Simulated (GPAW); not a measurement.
Entries from a set of simulations; values are calculated unless marked as measured.

**A GW chain in GPAW: K2Te (Fm-3m)**

The structure is cubic, space group Fm-3m (No. 225). The conventional cell has a = 8.152 Å, b = 8.152 Å, c = 8.152 Å, α = 90.00°, β = 90.00°, γ = 90.00°. Nearest to K lie 4 Te at 3.53 Å. Te has 8 K at 3.53 Å nearest. Farther neighbours and most contacts between anions are not listed.

```yaml
method: DFT, LDA, plane waves, PAW (and 1 further level or step)
program: GPAW 26.7.0
settings_of_one_run: cutoff 450 eV, GPAW PAW setups 1.2.1 data release, 2×2×2 k-mesh, nbands 465
notes: The database entry behind the starting cell differs from later determinations by our own check (0.1 to 0.3 % short, probably kX units). The cell and positions come from the Crystallography Open Database and are kept as given unless a step says otherwise. Limits: no spin-orbit coupling. Bands and cutoff are finite, so the gap is not at the basis limit. The miss can reach some tenths of an eV and take either sign; the mesh is an error of its own. The 2×2×2 mesh is coarse for this cell, which bears on the long-range parts of exchange and screening.
lda_gap: 1.97 eV, indirect
g0w0_gap_on_the_mesh: 3.49 eV
gw_settings: 2×2×2 mesh, 211 bands, screening to 78 eV, Godby-Needs plasmon pole
known_limits: not at the basis limit; no spin-orbit coupling; coarse k mesh
```

G0W0 moves the gap on the mesh from 1.97 eV to 3.49 eV (+1.52 eV), with Z of 0.80 and 0.83 at the edges. Only 2 of the mesh's irreducible points were corrected, so a valley elsewhere could overtake.

Measured cost of this study's runs, whether or not they are used above (GPAW, LDA, K2Te, 3 atoms, cutoff 450 eV), on shared hosts:

| run | k-mesh | bands | screening cutoff | frequencies | hardware | wall time |
| --- | --- | --- | --- | --- | --- | --- |
| SCF | 6×6×6 | – | – | – | 4 MPI ranks of Arm Neoverse V1 | 12 s |
| states at fixed density | 2×2×2 | 465 | – | – | 3 MPI ranks of Arm Neoverse V1 | 31 s |
| G0W0 | 2×2×2 | 211 | 78 eV | plasmon pole | 4 MPI ranks of Arm Neoverse V1 | 17 s |

Each time is that of one step. Some steps read the files of earlier runs, which need not all be listed here.

[Paths, hosts, dates, memory and timing lines, banners, echoed tables and standing remarks are left out of the program output.]

[Logs are printed without paths, hosts, clocks, repeated set-up lines and the standing remarks that a program may print on its own settings, such as how far it seeks lower states.]

[Runs of the session that timed out or met a known fault of the program may be left out.]

[Hosts, paths, dates, database ids (printed as entryN), source tags and the programs' standing remarks are cut or masked in the printed files.]
